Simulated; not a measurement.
Rows from a G0W0 calculation on SrHfO3 (Pm-3m) (G0W0 on LDA, plane waves, PAW; 4×4×4 mesh, 256 empty bands, screening to 138 eV), in eV. Spin-orbit coupling is left out.

```
row                         k  band   start       Σx  Σc at the solution      Vxc
  A  (-0.500, -0.500, -0.500)    c1  16.188   -7.617              -4.637  -13.527
  B  (-0.500, -0.500, -0.500)    v1  10.025  -25.639               4.341  -20.740
  C                         Γ    v1   9.836  -27.972               4.572  -22.766
  D                         Γ    c1  13.664   -9.761              -4.550  -15.533
```

Give the quasiparticle energies and the shift of each level.

The quasiparticle equation reads E = start + Σx + Σc(E) − Vxc.

```
row  E (eV)  shift (eV)
  A  17.462      +1.274
  B   9.467      −0.557
  C   9.203      −0.633
  D  14.886      +1.222
```

Limits: not at the basis limit; no spin-orbit coupling; coarse k mesh.

Measured cost of this study's runs, whether or not they are used above (SrHfO3, 5 atoms), all on 1 × NVIDIA H100 80GB HBM3 (shared by up to 6 runs) with 3 threads of AMD EPYC 7R13 (Zen 3), shared host:

| run | level | k-mesh | cutoff | empty bands | screening cutoff | frequencies | runs | wall time |
| --- | --- | --- | --- | --- | --- | --- | --- | --- |
| SCF and bands | LDA | 6×6×6 | 420 eV | – | – | – | 1 | 3.7 s |
| G0W0 | LDA | 4×4×4 | 420 eV to 930 eV | 73 to 551 | 60 eV to 230 eV | contour deformation; plasmon pole | 7 | 14 to 30 s each |
| SCF and bands | HSE06 | 4×4×4 | 420 eV | – | – | – | 1 | 28 s |
| SCF and bands | LDA, spin-orbit | 6×6×6 | 420 eV | – | – | – | 1 | 14 s |
| G0W0 | HSE06 | 4×4×4 | 420 eV | 256 | 138 eV | contour deformation | 1 | 36 s |
| SCF and optical response | LDA | 6×6×6 | 420 eV | – | – | – | 1 | 27 s |
| dielectric response | LDA | 6×6×6 | 420 eV | – | – | – | 1 | 38 s |
| SCF and bands | PBE0 | 4×4×4 | 420 eV | – | – | – | 1 | 26 s |
| G0W0 | PBE0 | 4×4×4 | 420 eV | 256 | 138 eV | contour deformation | 1 | 44 s |

[Paths, hosts, dates, memory and timing lines, banners, echoed tables and standing remarks are left out of the program output.]

[Logs are printed without paths, hosts, clocks, repeated set-up lines and the standing remarks that a program may print on its own settings, such as how far it seeks lower states.]

[Runs of the session that timed out or met a known fault of the program may be left out.]

[Cells called generated may have been cut or substituted from an entry of the Crystallography Open Database or the Materials Project.]

[Hosts, paths, dates, database ids (printed as entryN), source tags and the programs' standing remarks are cut or masked in the printed files.]
